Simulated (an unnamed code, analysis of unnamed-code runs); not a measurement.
## Migration in CaC2 (C2/m): Li_i hop between interstitial places, charge +1

Aim: the barrier of one jump in CaC2 (C2/m) at charge +1: Li_i hop between interstitial places. The model is a cell of 36 host atoms with 1 Li put in; Li is the atom that moves.

Program: the unnamed code. Level of theory: plane-wave PAW DFT, r2SCAN; nudged elastic band between two relaxed defect structures at fixed charge in a uniform background. Results are calculated unless marked as measured.

This is a report of a sequence of runs, with most program output left out.

**1. The structure**

The cell holds 37 atoms: 12 Ca, 24 C and 1 Li. Cell: a = 11.472 Å, b = 8.119 Å, c = 7.402 Å, α = 105.0°, β = 90.0°, γ = 118.1°. It derives from CaC2 (space group C2/m). Nearest the centre at fractional (0.500, 0.500, 0.500): Li37 at 1.18 Å, C34 at 2.01 Å, C15 at 2.01 Å, C22 at 2.01 Å, C3 at 2.01 Å, Ca20 at 2.39 Å, Ca13 at 2.39 Å, C21 at 3.19 Å. The cell carries charge +1.

The cell's shortest repeat is 7.4 Å.

**2. Relaxation of the start point, charge +1**

A barrier is counted from a minimum, so both ends are relaxed first. Small random displacements break the symmetry of the ideal sites, so that the defect can distort if it gains by it. The charge of +1 is set by the electron count, and a uniform background keeps the cell neutral.

File qp1.start/input.yaml:

```yaml
crystal:
  lattice:
    - [0.0, -11.47202954, 0.0]
    - [-7.16182549, 3.82400985, 0.00052577]
    - [2.16598813, 0.0, -7.07814921]
  atoms:
    - { symbol: Ca, position: [0.06770079, 0.20310236, 0.24657395] }
    - { symbol: Ca, position: [0.26563255, 0.29689764, 0.75342605] }
    - { symbol: C, position: [0.30694208, 0.42082625, 0.43576593] }
    - { symbol: C, position: [0.02639125, 0.07917375, 0.56423407] }
    - { symbol: C, position: [0.18267747, 0.04803241, 0.94177227] }
    - { symbol: C, position: [0.15065586, 0.45196759, 0.05822773] }
    - { symbol: Ca, position: [0.06770079, 0.70310236, 0.24657395] }
    - { symbol: Ca, position: [0.26563255, 0.79689764, 0.75342605] }
[... 25 atom lines left out ...]
    - { symbol: C, position: [0.69305792, 0.57917375, 0.56423407] }
    - { symbol: C, position: [0.84934414, 0.54803241, 0.94177227] }
    - { symbol: C, position: [0.81732253, 0.95196759, 0.05822773] }
    - { symbol: Li, position: [0.472049, 0.416146, 0.614988] }
total_charge: 1
basis:
  ecutwfc: 500
  xc_grid: 2
hamiltonian:
  xc: r2scan
kpoints:
  mp_grid: { grid: [1, 1, 1] }
scf:
  occupations: { method: fixed }
  max_iter: 60
output:
  forces: true
relax:
  f_tol: 0.02
  max_steps: 70
  random_displacement: { amplitude: 0.03, seed: 5116 }
```

Run with:

```sh
$ dft run input.yaml --threads 4 --pin off --max-ram 7536MiB --backend cpu --events-out ev --progress --plain --runs-dir out
```

Elapsed: 30 s, on 4 threads of Arm Neoverse V1, shared host; peak memory 0.82 GiB; 1.9 min of CPU time.

The steps of the relaxation:

```
step  energy less that of the first step (eV)  largest force component (eV/Å)
   1                                   0.0000                          4.0980
   2                                  -1.4441                          0.5526
   3                                  -1.4907                          0.7642
   4                                  -1.6845                          0.1044
   5                                  -1.6923                          0.0747
   6                                  -1.6959                          0.0236
   7                                  -1.6963                          0.0066
```

The atoms that moved most (Å, from the sites as typed, ahead of the random displacement, the mean shift of all atoms taken out):

```csv
atom,dx,dy,dz,length
C23,0.140,0.014,0.289,0.321
C16,-0.248,0.042,0.103,0.272
Ca13,-0.002,-0.005,0.224,0.224
Ca2,0.095,0.195,-0.051,0.223
Ca20,-0.148,-0.015,-0.103,0.181
Ca14,0.073,-0.146,-0.050,0.171
C9,-0.085,-0.085,-0.093,0.151
C18,-0.140,-0.002,0.053,0.149
```

Final coordinates:

```xyz
37
Lattice="0.0000 -11.4720 0.0000 -7.1618 3.8240 0.0005 2.1660 0.0000 -7.0781" Properties=species:S:1:pos:R:3 pbc="T T T"
Ca   -0.8964   -0.0107   -1.7543
Ca   -0.4056   -1.7142   -5.3805
C    -2.0484   -1.9754   -3.0877
C     0.6646    0.1085   -3.9883
C     1.7475   -1.9001   -6.6521
C    -3.1216   -0.0397   -0.4265
Ca   -4.4990    1.8927   -1.7880
Ca   -4.0616    0.0231   -5.2801
C    -5.7417   -0.0821   -3.1731
C    -2.9435    1.9656   -3.9874
C    -1.9174    0.0358   -6.7081
C    -6.6481    1.9112   -0.4044
Ca   -0.9290   -3.8262   -1.5181
Ca   -0.4273   -5.8799   -5.3792
C    -2.0476   -5.6818   -3.0996
C     0.4006   -3.7801   -3.8874
C     1.7158   -5.6711   -6.6896
C    -3.2566   -3.8237   -0.3551
Ca   -4.4949   -1.9350   -1.7743
Ca   -4.2293   -3.8366   -5.4317
C    -5.6332   -3.8402   -3.1048
C    -2.9255   -1.9487   -3.9813
C    -1.7512   -3.8074   -6.3733
C    -6.6476   -1.9920   -0.3908
Ca   -0.9246   -7.6810   -1.7992
Ca   -0.5396   -9.5503   -5.3752
C    -2.0601   -9.6207   -3.1113
C     0.6578   -7.6970   -3.9992
C     1.6597   -9.5523   -6.7276
C    -3.0981   -7.6592   -0.4399
Ca   -4.5007   -5.7489   -1.7591
Ca   -4.0637   -7.6115   -5.3446
C    -5.6187   -7.6717   -3.1105
C    -2.9257   -5.6379   -3.9907
C    -1.8826   -7.6278   -6.7067
C    -6.6776   -5.7380   -0.4120
Li   -1.7330   -3.7945   -4.2270
```

Neighbours of Li37 at the end:

```
atom  distance (Å)
 C23         2.146
 C16         2.161
  C3         2.169
 C34         2.208
 C22         2.211
 C15         2.221
Ca14         2.717
 Ca2         2.724
Ca20         2.772
```

Read from the output:

```
free energy                                                                                       : -28117.4450 eV
largest move from the ideal geometry of this structure, a common shift of the far atoms taken out : 0.3301 Å
```

The relaxation gained 1.696 eV and ended with a largest force component of 0.0067 eV/Å.

**3. Relaxation of the end point, charge +1**

The end point is relaxed in the same cell and settings, so that the two energies compare.

File qp1.end/input.yaml:

```yaml
crystal:
  lattice:
    - [0.0, -11.47202954, 0.0]
    - [-7.16182549, 3.82400985, 0.00052577]
    - [2.16598813, 0.0, -7.07814921]
  atoms:
    - { symbol: Ca, position: [0.06770079, 0.20310236, 0.24657395] }
    - { symbol: Ca, position: [0.26563255, 0.29689764, 0.75342605] }
    - { symbol: C, position: [0.30694208, 0.42082625, 0.43576593] }
[... 9 atom lines left out ...]
    - { symbol: Ca, position: [0.40103412, 0.20310236, 0.24657395] }
[... 1 atom line left out ...]
    - { symbol: C, position: [0.64027542, 0.42082625, 0.43576593] }
    - { symbol: C, position: [0.35972458, 0.07917375, 0.56423407] }
[... 1 atom line left out ...]
    - { symbol: C, position: [0.4839892, 0.45196759, 0.05822773] }
[... 1 atom line left out ...]
    - { symbol: Ca, position: [0.59896588, 0.79689764, 0.75342605] }
    - { symbol: C, position: [0.64027542, 0.92082625, 0.43576593] }
    - { symbol: C, position: [0.35972458, 0.57917375, 0.56423407] }
    - { symbol: C, position: [0.5160108, 0.54803241, 0.94177227] }
[... 7 atom lines left out ...]
    - { symbol: Ca, position: [0.73436745, 0.70310236, 0.24657395] }
[... 2 atom lines left out ...]
    - { symbol: C, position: [0.69305792, 0.57917375, 0.56423407] }
[... 2 atom lines left out ...]
    - { symbol: Li, position: [0.528, 0.5839, 0.385] }
total_charge: 1
basis:
  ecutwfc: 500
  xc_grid: 2
hamiltonian:
  xc: r2scan
kpoints:
  mp_grid: { grid: [1, 1, 1] }
scf:
  occupations: { method: fixed }
  max_iter: 60
output:
  forces: true
relax:
  f_tol: 0.02
  max_steps: 70
  random_displacement: { amplitude: 0.03, seed: 5116 }
```

Elapsed: 47 s, on 4 threads; peak memory 0.81 GiB; 3 min of CPU time.

Step by step:

```
step  energy less that of the first step (eV)  largest force component (eV/Å)
   1                                   0.0000                          4.1099
   2                                  -1.4308                          0.6133
   3                                  -1.4526                          0.6328
   4                                  -1.6624                          0.1578
   5                                  -1.6771                          0.1661
   6                                  -1.6789                          0.2640
   7                                  -1.6837                          0.0284
   8                                  -1.6837                          0.0283
   9                                  -1.6832                          0.0280
  10                                  -1.6848                          0.0454
  11                                  -1.6854                          0.0099
  12                                  -1.6854                          0.0101
```

Relaxation step 9 was tried and not accepted.

The atoms that moved most (Å, from the sites as typed, ahead of the random displacement, the mean shift of all atoms taken out):

| atom | dx | dy | dz | length |
| --- | --- | --- | --- | --- |
| C18 | -0.141 | -0.012 | -0.289 | 0.321 |
| C21 | 0.249 | -0.040 | -0.104 | 0.272 |
| Ca20 | 0.000 | 0.003 | -0.224 | 0.224 |
| Ca31 | -0.095 | -0.193 | 0.054 | 0.222 |
| Ca13 | 0.148 | 0.017 | 0.102 | 0.180 |
| Ca19 | -0.073 | 0.148 | 0.048 | 0.171 |
| C28 | 0.083 | 0.081 | 0.094 | 0.149 |
| Li37 | 0.080 | -0.026 | -0.122 | 0.149 |

Neighbours of Li37 at the end:

| atom | distance (Å) |
| --- | --- |
| C18 | 2.146 |
| C21 | 2.161 |
| C34 | 2.170 |
| C3 | 2.208 |
| C15 | 2.210 |
| C22 | 2.219 |
| Ca19 | 2.717 |
| Ca31 | 2.725 |
| Ca13 | 2.771 |

Read from the output:

* free energy: -28117.4449 eV
* largest move from the ideal geometry of this structure, a common shift of the far atoms taken out: 0.3315 Å

The relaxation gained 1.685 eV and ended with a largest force component of 0.010 eV/Å. The end lies within 1 meV of the start.

**4. Nudged elastic band, charge +1**

7 movable images are laid between the ends on a pair-potential path, which keeps atoms from colliding in the first guess. Each image feels the true force across the path and a spring force along it. The highest image is set to climb to the top of the path.

This step: plane-wave PAW DFT, r2SCAN; nudged elastic band between two relaxed defect structures at fixed charge in a uniform background.

File qp1.neb/input.yaml:

```yaml
crystal:
  lattice:
    - [0.0, -11.47202954, 0.0]
    - [-7.16182549, 3.82400985, 0.00052577]
    - [2.16598813, 0.0, -7.07814921]
  atoms:
    - { symbol: Ca, position: [0.06764254, 0.20012639, 0.24786703] }
    - { symbol: Ca, position: [0.24494191, 0.28654096, 0.76018291] }
    - { symbol: C, position: [0.31150902, 0.41795429, 0.43625688] }
    - { symbol: C, position: [0.01640999, 0.07761243, 0.56347908] }
    - { symbol: C, position: [0.17903752, 0.04022804, 0.93981169] }
    - { symbol: C, position: [0.15482897, 0.45410454, 0.06028589] }
    - { symbol: Ca, position: [0.06987849, 0.70459937, 0.25266274] }
    - { symbol: Ca, position: [0.26223553, 0.79274616, 0.74603073] }
    - { symbol: C, position: [0.31959445, 0.93731249, 0.44836878] }
    - { symbol: C, position: [0.02245483, 0.58138334, 0.56338361] }
    - { symbol: C, position: [0.18166999, 0.55436165, 0.94776321] }
    - { symbol: C, position: [0.14859405, 0.94557041, 0.057208] }
    - { symbol: Ca, position: [0.39838619, 0.19458795, 0.21448606] }
    - { symbol: Ca, position: [0.60904904, 0.2895077, 0.76000063] }
    - { symbol: C, position: [0.63471946, 0.41834604, 0.43793863] }
    - { symbol: C, position: [0.36622365, 0.11016581, 0.54921324] }
    - { symbol: C, position: [0.50976045, 0.04625725, 0.94511198] }
    - { symbol: C, position: [0.48994299, 0.46990343, 0.05020243] }
    - { symbol: Ca, position: [0.40315721, 0.70344767, 0.25072729] }
    - { symbol: Ca, position: [0.60864095, 0.82262999, 0.76744667] }
    - { symbol: C, position: [0.64115822, 0.9192374, 0.43871392] }
    - { symbol: C, position: [0.36273689, 0.57860544, 0.56251846] }
    - { symbol: C, position: [0.50417326, 0.51685325, 0.90046206] }
    - { symbol: C, position: [0.48861162, 0.9449161, 0.05528518] }
    - { symbol: Ca, position: [0.73820034, 0.20597591, 0.25419907] }
    - { symbol: Ca, position: [0.9341619, 0.30501882, 0.75943661] }
    - { symbol: C, position: [0.97882745, 0.42060485, 0.43959119] }
    - { symbol: C, position: [0.69728349, 0.07903411, 0.56500967] }
    - { symbol: C, position: [0.85123167, 0.05571879, 0.95047636] }
    - { symbol: C, position: [0.81810214, 0.45138962, 0.06218258] }
    - { symbol: Ca, position: [0.73565519, 0.70360749, 0.2485778] }
    - { symbol: Ca, position: [0.92875117, 0.79579124, 0.75514004] }
    - { symbol: C, position: [0.97454938, 0.91746682, 0.43951886] }
    - { symbol: C, position: [0.68445731, 0.57903753, 0.56384237] }
    - { symbol: C, position: [0.8480515, 0.5494482, 0.94755952] }
    - { symbol: C, position: [0.8168472, 0.95001713, 0.05828476] }
    - { symbol: Li, position: [0.47162591, 0.4225998, 0.59721848] }
total_charge: 1
basis:
  ecutwfc: 500
  xc_grid: 2
hamiltonian:
  xc: r2scan
kpoints:
  mp_grid: { grid: [1, 1, 1] }
scf:
  occupations: { method: fixed }
  max_iter: 60
output:
  forces: true
neb:
  images: 7
  f_tol: 0.05
  climbing: true
  initial_path: idpp
  max_iterations: 45
  order_check: false
  final_atoms:
    - { symbol: Ca, position: [0.07018519, 0.20390865, 0.24983005] }
    - { symbol: Ca, position: [0.26361554, 0.29599209, 0.75642053] }
    - { symbol: C, position: [0.31448589, 0.42052382, 0.44115787] }
[... 9 atom lines left out ...]
    - { symbol: Ca, position: [0.39023037, 0.17695195, 0.23751512] }
[... 1 atom line left out ...]
    - { symbol: C, position: [0.63615641, 0.4207657, 0.44217951] }
    - { symbol: C, position: [0.35815988, 0.08019724, 0.56634438] }
[... 1 atom line left out ...]
    - { symbol: C, position: [0.49476451, 0.48277009, 0.10442117] }
    - { symbol: Ca, position: [0.38990626, 0.71004894, 0.24516645] }
    - { symbol: Ca, position: [0.60087906, 0.80525236, 0.79046919] }
    - { symbol: C, position: [0.63264802, 0.88933742, 0.45577094] }
    - { symbol: C, position: [0.36444668, 0.58121395, 0.56710063] }
    - { symbol: C, position: [0.5094317, 0.52990728, 0.95475596] }
[... 10 atom lines left out ...]
    - { symbol: C, position: [0.68755755, 0.58141549, 0.56844006] }
[... 2 atom lines left out ...]
    - { symbol: Li, position: [0.52730055, 0.57676975, 0.40765966] }
```

Wall time 6.7 min (4 threads); peak memory 2.6 GiB; 23 min of CPU time.

The path, image by image:

```
image  path (Å)  energy (eV)       Li37: x, y, z (Å)
    0     0.000       0.0000  -1.733, -3.794, -4.227
    1     0.309       0.0887  -1.899, -3.802, -4.121
    2     0.619       0.3405  -2.102, -3.807, -3.964
    3     0.929       0.5989  -2.316, -3.811, -3.787
    4     1.239       0.7063  -2.535, -3.814, -3.604
    5     1.552       0.5975  -2.752, -3.818, -3.414
    6     1.866       0.3413  -2.953, -3.823, -3.219
    7     2.179       0.0939  -3.116, -3.832, -3.023
    8     2.492       0.0002  -3.248, -3.844, -2.885
```

This step gave:

* free energy: -28116.7387 eV
* barrier forward: 0.7063 eV
* barrier backward: 0.7061 eV
* end less start: 1.62e-4 eV
* hop length: 2.024 Å

Track of the atom that was set to move:

```
image   x (Å)   y (Å)   z (Å)  nearest neighbour  distance (Å)
    0  -1.733  -3.794  -4.227                  C         2.146
    1  -1.899  -3.802  -4.121                  C         2.131
    2  -2.102  -3.807  -3.964                  C         2.078
    3  -2.316  -3.811  -3.787                  C          2.04
    4  -2.535  -3.814  -3.604                  C         2.031
    5  -2.752  -3.818  -3.414                  C          2.05
    6  -2.953  -3.823  -3.219                  C         2.088
    7  -3.116  -3.832  -3.023                  C         2.143
    8  -3.248  -3.844  -2.885                  C         2.146
```

The band met its tolerance of 0.05 eV/Å after 8 iterations, with image 4 on top (the start counts as 0). Li37, which moves farthest between the ends, has 6 C at 2.15 to 2.22 Å nearest at the start and 4 C at 2.03 to 2.07 Å at the top.

**5. Single point at the start point, PBEsol**

Three single points with PBEsol show how much the barrier depends on that choice; lattice and path are kept. The start is shown; top and end are run alike.

This step: plane-wave PAW DFT, PBEsol; single point of a defect supercell on a structure of the r2SCAN path.

File qp1.start.pbesol/input.yaml:

```yaml
crystal:
  lattice:
    - [0.0, -11.47202954, 0.0]
    - [-7.16182549, 3.82400985, 0.00052577]
    - [2.16598813, 0.0, -7.07814921]
  atoms:
    - { symbol: Ca, position: [0.06764254, 0.20012639, 0.24786703] }
    - { symbol: Ca, position: [0.24494191, 0.28654096, 0.76018291] }
    - { symbol: C, position: [0.31150902, 0.41795429, 0.43625688] }
[... 9 atom lines left out ...]
    - { symbol: Ca, position: [0.39838619, 0.19458795, 0.21448606] }
[... 1 atom line left out ...]
    - { symbol: C, position: [0.63471946, 0.41834604, 0.43793863] }
    - { symbol: C, position: [0.36622365, 0.11016581, 0.54921324] }
[... 1 atom line left out ...]
    - { symbol: C, position: [0.48994299, 0.46990343, 0.05020243] }
    - { symbol: Ca, position: [0.40315721, 0.70344767, 0.25072729] }
    - { symbol: Ca, position: [0.60864095, 0.82262999, 0.76744667] }
    - { symbol: C, position: [0.64115822, 0.9192374, 0.43871392] }
    - { symbol: C, position: [0.36273689, 0.57860544, 0.56251846] }
    - { symbol: C, position: [0.50417326, 0.51685325, 0.90046206] }
[... 10 atom lines left out ...]
    - { symbol: C, position: [0.68445731, 0.57903753, 0.56384237] }
[... 2 atom lines left out ...]
    - { symbol: Li, position: [0.47162591, 0.4225998, 0.59721848] }
total_charge: 1
basis:
  ecutwfc: 420
  xc_grid: 2
hamiltonian:
  xc: pbesol
kpoints:
  mp_grid: { grid: [1, 1, 1] }
scf:
  occupations: { method: fixed }
  max_iter: 60
output:
  forces: true
  eigenvalues: true
checkpoint:
  write: "../qp1.start.pbesol.run"
  compress: false
  write_wavefunctions: false
  write_every: 100000
```

Run time: 2.4 s. Hardware: 4 threads; peak memory 0.62 GiB; 8.5 s of CPU time.

Read from the output:

```yaml
free_energy: -27652.7549 eV
```

**6. Barrier from single points, PBEsol**

Analysis of the runs above: barrier from PBEsol single points on the r2SCAN path.

It gives:

```
barrier forward  : 0.6892 eV
barrier backward : 0.6891 eV
end less start   : 9.90e-5 eV
```

This gives 0.689 eV against the band's 0.706 eV.

**7. What came out**

```
barrier forward                         : 0.71 eV
barrier backward                        : 0.71 eV
end less start                          : 0.00 eV
hop length                              : 2.02 Å
band iterations, as the log counts them : 8
barrier from single points, PBEsol      : 0.69 eV
```

What this shows: The top of the band lies 0.71 eV above the start and 0.71 eV above the end, which are alike in energy and neighbours. With an assumed prefactor of 1e13 per second it gives one hop a second along this one path at about 270 K; whether such hops link up through the crystal wasn't checked. At the top Li37 stands 2.03 Å from its nearest C, 0.12 Å closer than at the start. Across functionals on this path (r2SCAN 0.706 and PBEsol 0.689 eV) the forward values spread by 0.017 eV. The order of the top as a saddle was not checked for all atoms, so a bent path could be lower. No image-charge correction is applied; it largely cancels along a path if the charge stays localised alike. Keep in mind: sampling at the zone centre alone can move energies of charged and open-shell states by tenths of an eV or more in cells of this size; periodic copies of the defect are only 7.4 Å apart.

[Logs are printed without paths, hosts, clocks, repeated set-up lines and the standing remarks that a program may print on its own settings, such as how far it seeks lower states.]

[Hosts, paths, dates, database ids (printed as entryN), source tags and the programs' standing remarks are cut or masked in the printed files.]
